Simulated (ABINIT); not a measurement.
# LiBr (P6_3mc): one start, several treatments of the self-energy

Wanted: the gap of LiBr (P6_3mc) under several approximations, with cost.

Program: ABINIT 10.8.3. Level of theory: LDA and many-body steps on it, plane waves. Results are calculated unless marked as measured.

This is a report of a sequence of runs, with most program output left out.

### Step 1. The starting structure

Symmetry: P6_3mc, No. 186, hexagonal system. The conventional cell has a = 4.140 Å, b = 4.140 Å, c = 6.693 Å, α = 90.00°, β = 90.00°, γ = 120.00°. Li has 4 Br at 2.52 to 2.54 Å nearest. Br has 4 Li at 2.52 to 2.54 Å nearest. Farther neighbours and most contacts between anions are not listed.

The cell and positions are those that the Materials Project relaxed with its own functionals (PBE, PBE+U or r2SCAN), kept fixed. This is not the form that LiBr usually takes at ambient conditions.

### Step 2. Empty states on the mesh, 3×3×2 mesh, 93 bands

This step: ABINIT 10.8.3; DFT, LDA, plane waves, norm-conserving pseudopotentials.

The sums over transitions need many empty states on a uniform mesh; this step solves for them.

The input, run.abi:

```
acell 3*1.0 Angstrom
rprim 
  4.139870978409 -0.000000000002 0.000000000000
  -2.069935489203 3.585233435693 0.000000000000
  0.000000000000 0.000000000000 6.693291490000
ntypat 2
znucl 3 35
natom 4
typat 1 1 2 2
xred 
  0.666666666667 0.333333333333 0.876875240000
  0.333333333333 0.666666666667 0.376875240000
  0.666666666667 0.333333333333 0.498122760000
  0.333333333333 0.666666666667 0.998122760000
pp_dirpath "pseudos"
pseudos "Li.upf, Br.upf"
ecut 33
ngkpt 3 3 2
nshiftk 1
shiftk 0 0 0
kptopt 1
chksymbreak 0
iscf -2
irdden 1
istwfk *1
nband 93
nbdbuf 8
tolwfr 1e-09
nstep 60
prtvol 0
indata_prefix "in"
outdata_prefix "out"
tmpdata_prefix "tmp"
```

Run with:

```
$ OMP_NUM_THREADS=1 mpirun -n 4 abinit run.abi > log
```

Elapsed: 52 s, on 4 MPI ranks of Arm Neoverse N1, shared host; peak memory 0.36 GiB; 3.5 min of CPU time.

This step gave:

- gap: 4.634 eV
- k of the valence top: 0, 0, 0
- k of the conduction bottom: 0, 0, 0
- least direct gap: 4.634 eV
- k points computed: 6
- lowest point of the top converged band, above the valence top: 43.80 eV

On this mesh the gap is 4.634 eV.

The density comes from a self-consistent run that is not shown.

### Step 3. Screening, 3×3×2 mesh, 85 bands, screening to 122.5 eV

The RPA dielectric matrix is built and inverted for each q.

This step: RPA screening on LDA, plane waves, norm-conserving pseudopotentials.

Changes to run.abi since step 2:

```diff
@@ -22,10 +22,11 @@
 chksymbreak 0
-iscf -2
-irdden 1
 istwfk *1
-nband 93
-nbdbuf 8
-tolwfr 1e-09
-nstep 60
-prtvol 0
+occopt 1
+irdwfk 1
+optdriver 3
+nband 85
+ecuteps 4.5
+inclvkb 2
+awtr 1
+symchi 1
 indata_prefix "in"
```

It took 21 s on 4 MPI ranks; peak memory 0.83 GiB; 83 s of CPU time.

Numbers from this step:

```
ε∞ with local fields, on this mesh, along the program's q direction : 2.813
the same without local fields                                       : 3.365
plasma frequency                                                    : 16.66 eV
plane waves in the screening matrix                                 : 313
```

Local fields lower ε∞ by 16 %. On a Γ-centred mesh this coarse the value itself is usually too large, while a short band sum pulls it down.

### Step 4. G0W0, Godby-Needs plasmon pole

The self-energy is evaluated for the states that the input lists, and the levels follow from it, in one-shot runs by the linearised quasiparticle equation.

This step: G0W0 on LDA, plane waves, norm-conserving pseudopotentials.

Changes to run.abi since step 3:

```diff
@@ -25,8 +25,15 @@
 irdwfk 1
-optdriver 3
+optdriver 4
 nband 85
+gwcalctyp 0
+ecutsigx 33
+symsigma 1
+nkptgw 1
+kptgw 
+  0.0000000000 0.0000000000 0.0000000000
+bdgw 
+  8 12
 ecuteps 4.5
-inclvkb 2
-awtr 1
-symchi 1
+irdscr 1
+ppmodel 1
 indata_prefix "in"
```

It took 8.9 s on 4 MPI ranks; peak memory 0.7 GiB.

Numbers from this step:

| Item | Value |
| --- | --- |
| G0W0 gap on the points computed | 7.072 eV |
| starting gap on the mesh | 4.634 eV |
| k of the valence top | 0, 0, 0 |
| k of the conduction bottom | 0, 0, 0 |
| Z at the valence top | 0.814 |
| Z at the conduction bottom | 0.852 |
| least direct G0W0 gap on the computed points | 7.072 eV |

The gap on the mesh goes from 4.63 eV to 7.07 eV, a correction of +2.44 eV.

### Step 5. G0W0, Hybertsen-Louie plasmon pole

Changes to run.abi since step 4:

```diff
@@ -37,3 +37,3 @@
 irdscr 1
-ppmodel 1
+ppmodel 2
 indata_prefix "in"
```

Elapsed: 8.7 s, on 4 MPI ranks; peak memory 0.67 GiB; 35 s of CPU time.

Numbers from this step:

| Item | Value |
| --- | --- |
| G0W0 gap on the points computed | 7.192 eV |
| starting gap on the mesh | 4.634 eV |
| k of the valence top | 0, 0, 0 |
| k of the conduction bottom | 0, 0, 0 |
| Z at the valence top | 0.846 |
| Z at the conduction bottom | 0.877 |
| least direct G0W0 gap on the computed points | 7.192 eV |

Against G0W0 in ABINIT (3×3×2 mesh, 85 bands, screening to 122.5 eV, Godby-Needs plasmon pole), the gap moves by +0.120 eV.

### Step 6. G0W0, von der Linden-Horsch plasmon pole

Changes to run.abi since step 5:

```diff
@@ -37,3 +37,3 @@
 irdscr 1
-ppmodel 2
+ppmodel 3
 indata_prefix "in"
```

Wall time 7.1 s (4 MPI ranks); peak memory 0.65 GiB; 28 s of CPU time.

This step gave:

| Quantity | Value |
| --- | --- |
| G0W0 gap on the points computed | 7.157 eV |
| starting gap on the mesh | 4.634 eV |
| k of the valence top | 0, 0, 0 |
| k of the conduction bottom | 0, 0, 0 |
| least direct G0W0 gap on the computed points | 7.157 eV |

Against G0W0 in ABINIT (3×3×2 mesh, 85 bands, screening to 122.5 eV, Godby-Needs plasmon pole), the gap moves by +0.085 eV.

### Step 7. G0W0, Engel-Farid plasmon pole

Changes to run.abi since step 6:

```diff
@@ -37,3 +37,3 @@
 irdscr 1
-ppmodel 3
+ppmodel 4
 indata_prefix "in"
```

It took 6.8 s on 4 MPI ranks; peak memory 0.65 GiB; 27 s of CPU time.

Numbers from this step:

* G0W0 gap on the points computed: 7.123 eV
* starting gap on the mesh: 4.634 eV
* k of the valence top: 0, 0, 0
* k of the conduction bottom: 0, 0, 0
* least direct G0W0 gap on the computed points: 7.123 eV

Against G0W0 in ABINIT (3×3×2 mesh, 85 bands, screening to 122.5 eV, Godby-Needs plasmon pole), the gap moves by +0.051 eV.

### Step 8. One-shot SEX

This step: one-shot SEX on LDA, plane waves, norm-conserving pseudopotentials.

Changes to run.abi since step 7:

```diff
@@ -27,3 +27,3 @@
 nband 85
-gwcalctyp 0
+gwcalctyp 6
 ecutsigx 33
@@ -37,3 +37,2 @@
 irdscr 1
-ppmodel 4
 indata_prefix "in"
```

Elapsed: 3.5 s, on 4 MPI ranks; peak memory 0.55 GiB.

This step gave:

| Quantity | Value |
| --- | --- |
| quasiparticle gap on the points computed | 5.494 eV |
| starting gap on the mesh | 4.634 eV |
| k of the valence top | 0, 0, 0 |
| k of the conduction bottom | 0, 0, 0 |
| least direct quasiparticle gap on the computed points | 5.494 eV |

Against G0W0 in ABINIT (3×3×2 mesh, 85 bands, screening to 122.5 eV, Godby-Needs plasmon pole), the gap moves by −1.578 eV.

### Step 9. One-shot COHSEX

This step: one-shot COHSEX on LDA, plane waves, norm-conserving pseudopotentials.

Changes to run.abi since step 8:

```diff
@@ -27,3 +27,3 @@
 nband 85
-gwcalctyp 6
+gwcalctyp 7
 ecutsigx 33
```

The job ended after 3.5 s (4 MPI ranks; peak memory 0.55 GiB).

This step gave:

```
quasiparticle gap on the points computed              : 8.526 eV
starting gap on the mesh                              : 4.634 eV
k of the valence top                                  : 0, 0, 0
k of the conduction bottom                            : 0, 0, 0
least direct quasiparticle gap on the computed points : 8.526 eV
```

Against G0W0 in ABINIT (3×3×2 mesh, 85 bands, screening to 122.5 eV, Godby-Needs plasmon pole), the gap moves by +1.454 eV.

### Step 10. One-shot Hartree-Fock

This step: one-shot Hartree-Fock on LDA, plane waves, norm-conserving pseudopotentials.

Changes to run.abi since step 9:

```diff
@@ -26,4 +26,4 @@
 optdriver 4
-nband 85
-gwcalctyp 7
+nband 14
+gwcalctyp 5
 ecutsigx 33
@@ -35,4 +35,4 @@
   8 12
-ecuteps 4.5
-irdscr 1
+ixc_sigma 40
+fftgw 31
 indata_prefix "in"
```

Elapsed: 3.3 s, on 4 MPI ranks; peak memory 0.49 GiB; 13 s of CPU time.

This step gave:

* quasiparticle gap on the points computed: 12.43 eV
* starting gap on the mesh: 4.634 eV
* k of the valence top: 0, 0, 0
* k of the conduction bottom: 0, 0, 0
* least direct quasiparticle gap on the computed points: 12.43 eV

Against G0W0 in ABINIT (3×3×2 mesh, 85 bands, screening to 122.5 eV, Godby-Needs plasmon pole), the gap moves by +5.357 eV.

### Step 11. Screening, 3×3×2 mesh, 85 bands, screening to 122.5 eV

This step: RPA screening on LDA, plane waves, norm-conserving pseudopotentials.

Changes to run.abi since step 10:

```diff
@@ -25,14 +25,14 @@
 irdwfk 1
-optdriver 4
-nband 14
-gwcalctyp 5
-ecutsigx 33
-symsigma 1
-nkptgw 1
-kptgw 
-  0.0000000000 0.0000000000 0.0000000000
-bdgw 
-  8 12
-ixc_sigma 40
-fftgw 31
+optdriver 3
+nband 85
+ecuteps 4.5
+inclvkb 2
+awtr 1
+symchi 1
+gwcalctyp 2
+nfreqre 16
+freqremax 40 eV
+nfreqim 8
+spmeth 1
+nomegasf 120
 indata_prefix "in"
```

Elapsed: 36 s, on 4 MPI ranks; peak memory 1.4 GiB; 2.4 min of CPU time.

This step gave:

```yaml
eps_infinity_with_local_fields_on_this_mesh_along_the_program_s_q_direction: 2.821
the_same_without_local_fields: 3.376
plasma_frequency: 16.66 eV
plane_waves_in_the_screening_matrix: 313
```

### Step 12. G0W0, contour deformation

This step: G0W0 on LDA, plane waves, norm-conserving pseudopotentials.

Changes to run.abi since step 11:

```diff
@@ -25,14 +25,14 @@
 irdwfk 1
-optdriver 3
+optdriver 4
 nband 85
+gwcalctyp 2
+ecutsigx 33
+symsigma 1
+nkptgw 1
+kptgw 
+  0.0000000000 0.0000000000 0.0000000000
+bdgw 
+  8 12
 ecuteps 4.5
-inclvkb 2
-awtr 1
-symchi 1
-gwcalctyp 2
-nfreqre 16
-freqremax 40 eV
-nfreqim 8
-spmeth 1
-nomegasf 120
+irdscr 1
 indata_prefix "in"
```

The job ended after 6.6 s (4 MPI ranks; peak memory 1.1 GiB; 26 s of CPU time).

This step gave:

| Quantity | Value |
| --- | --- |
| G0W0 gap on the points computed | 7.035 eV |
| starting gap on the mesh | 4.634 eV |
| k of the valence top | 0, 0, 0 |
| k of the conduction bottom | 0, 0, 0 |
| least direct G0W0 gap on the computed points | 7.035 eV |

Against G0W0 in ABINIT (3×3×2 mesh, 85 bands, screening to 122.5 eV, Godby-Needs plasmon pole), the gap moves by −0.037 eV.

### Step 13. Screening, 3×3×2 mesh, 85 bands, screening to 122.5 eV

This step: RPA screening on LDA, plane waves, norm-conserving pseudopotentials.

Changes to run.abi since step 12:

```diff
@@ -25,14 +25,11 @@
 irdwfk 1
-optdriver 4
+optdriver 3
 nband 85
-gwcalctyp 2
-ecutsigx 33
-symsigma 1
-nkptgw 1
-kptgw 
-  0.0000000000 0.0000000000 0.0000000000
-bdgw 
-  8 12
 ecuteps 4.5
-irdscr 1
+inclvkb 2
+awtr 1
+symchi 1
+gwcalctyp 1
+nfreqre 0
+nfreqim 16
 indata_prefix "in"
```

It took 57 s on 4 MPI ranks; peak memory 0.92 GiB.

This step gave:

- ε∞ with local fields, on this mesh, along the program's q direction: 2.813
- the same without local fields: 3.365
- plasma frequency: 16.66 eV
- plane waves in the screening matrix: 313

### Step 14. G0W0, analytic continuation

This step: G0W0 on LDA, plane waves, norm-conserving pseudopotentials.

Changes to run.abi since step 13:

```diff
@@ -25,11 +25,16 @@
 irdwfk 1
-optdriver 3
+optdriver 4
 nband 85
+gwcalctyp 1
+ecutsigx 33
+symsigma 1
+nkptgw 1
+kptgw 
+  0.0000000000 0.0000000000 0.0000000000
+bdgw 
+  8 12
 ecuteps 4.5
-inclvkb 2
-awtr 1
-symchi 1
-gwcalctyp 1
-nfreqre 0
-nfreqim 16
+irdscr 1
+nomegasi 12
+omegasimax 25 eV
 indata_prefix "in"
```

It took 9.4 s on 4 MPI ranks; peak memory 1 GiB.

Numbers from this step:

| Item | Value |
| --- | --- |
| G0W0 gap on the points computed | 6.996 eV |
| starting gap on the mesh | 4.634 eV |
| k of the valence top | 0, 0, 0 |
| k of the conduction bottom | 0, 0, 0 |
| least direct G0W0 gap on the computed points | 6.996 eV |

Against G0W0 in ABINIT (3×3×2 mesh, 85 bands, screening to 122.5 eV, Godby-Needs plasmon pole), the gap moves by −0.076 eV.

### Step 15. The runs together

Times are wall times on 4 MPI ranks of Arm Neoverse N1, shared host, good to a factor of about two. A run's time includes the screening step that it read.

| run | mesh | bands | screening cutoff (eV) | DFT gap (eV) | gap on the mesh (eV) | direct (eV) | ε∞ used | time |
| --- | --- | --- | --- | --- | --- | --- | --- | --- |
| G0W0, Godby-Needs plasmon pole | 3×3×2 | 85 | 122.5 | 4.634 | 7.072 | 7.072 | 2.81 | 30 s |
| G0W0, Hybertsen-Louie plasmon pole | 3×3×2 | 85 | 122.5 | 4.634 | 7.192 | 7.192 | 2.81 | 29 s |
| G0W0, von der Linden-Horsch plasmon pole | 3×3×2 | 85 | 122.5 | 4.634 | 7.157 | 7.157 | 2.81 | 28 s |
| G0W0, Engel-Farid plasmon pole | 3×3×2 | 85 | 122.5 | 4.634 | 7.123 | 7.123 | 2.81 | 28 s |
| one-shot SEX | 3×3×2 | 85 | 122.5 | 4.634 | 5.494 | 5.494 | 2.81 | 24 s |
| one-shot COHSEX | 3×3×2 | 85 | 122.5 | 4.634 | 8.526 | 8.526 | 2.81 | 24 s |
| one-shot Hartree-Fock | 3×3×2 | - | - | 4.634 | 12.429 | 12.429 | - | 3.3 s |
| G0W0, contour deformation | 3×3×2 | 85 | 122.5 | 4.634 | 7.035 | 7.035 | 2.82 | 43 s |
| G0W0, analytic continuation | 3×3×2 | 85 | 122.5 | 4.634 | 6.996 | 6.996 | 2.81 | 67 s |

### Step 16. Results

| Property | Result |
| --- | --- |
| G0W0, Godby-Needs plasmon pole | 7.072 eV |
| G0W0, Hybertsen-Louie plasmon pole | 7.192 eV |
| G0W0, von der Linden-Horsch plasmon pole | 7.157 eV |
| G0W0, Engel-Farid plasmon pole | 7.123 eV |
| one-shot SEX | 5.494 eV |
| one-shot COHSEX | 8.526 eV |
| one-shot Hartree-Fock | 12.429 eV |
| G0W0, contour deformation | 7.035 eV |
| G0W0, analytic continuation | 6.996 eV |
| known limits | not at the basis limit; no spin-orbit coupling; coarse k mesh |

G0W0, Hybertsen-Louie plasmon pole: +0.120 eV against G0W0, Godby-Needs plasmon pole. G0W0, von der Linden-Horsch plasmon pole: +0.085 eV against G0W0, Godby-Needs plasmon pole. G0W0, Engel-Farid plasmon pole: +0.051 eV against G0W0, Godby-Needs plasmon pole. One-shot SEX: −1.578 eV against G0W0, Godby-Needs plasmon pole. One-shot COHSEX: +1.454 eV against G0W0, Godby-Needs plasmon pole. One-shot Hartree-Fock: +5.357 eV against G0W0, Godby-Needs plasmon pole. G0W0, contour deformation: −0.037 eV against G0W0, Godby-Needs plasmon pole. G0W0, analytic continuation: −0.076 eV against G0W0, Godby-Needs plasmon pole. Bare exchange alone opens the gap to 12.43 eV; against G0W0, correlation takes back 5.36 eV. Static COHSEX lies above G0W0: it lacks the factor Z and overstates the Coulomb hole of the filled states. Bands and cutoff are finite, so the gap is not at the basis limit. The miss can reach some tenths of an eV and take either sign; the mesh is an error of its own. In the G0W0 runs levels were corrected at 1 k point alone, so a gap called «on the mesh» is the least over those, and an edge elsewhere would be missed. The 3×3×2 mesh is coarse for this cell, which bears on the long-range parts of exchange and screening. The many-body steps are scalar-relativistic: spin-orbit coupling is not in them.

[Paths, hosts, dates, memory and timing lines, banners, echoed tables and standing remarks are left out of the program output.]

[Logs are printed without paths, hosts, clocks, repeated set-up lines and the standing remarks that a program may print on its own settings, such as how far it seeks lower states.]

[Runs of the session that timed out or met a known fault of the program may be left out.]

[Hosts, paths, dates, database ids (printed as entryN), source tags and the programs' standing remarks are cut or masked in the printed files.]

[G0W0 gaps are taken among the corrected bands and points alone; a level outside them can change the order at an edge.]

[Where the unnamed code stands beside ABINIT at settings called matched, ABINIT's density can come from a denser mesh and the files from another edition; pairs whose starting gaps differed by over 0.03 eV were left out, so agreement reads better than it is.]
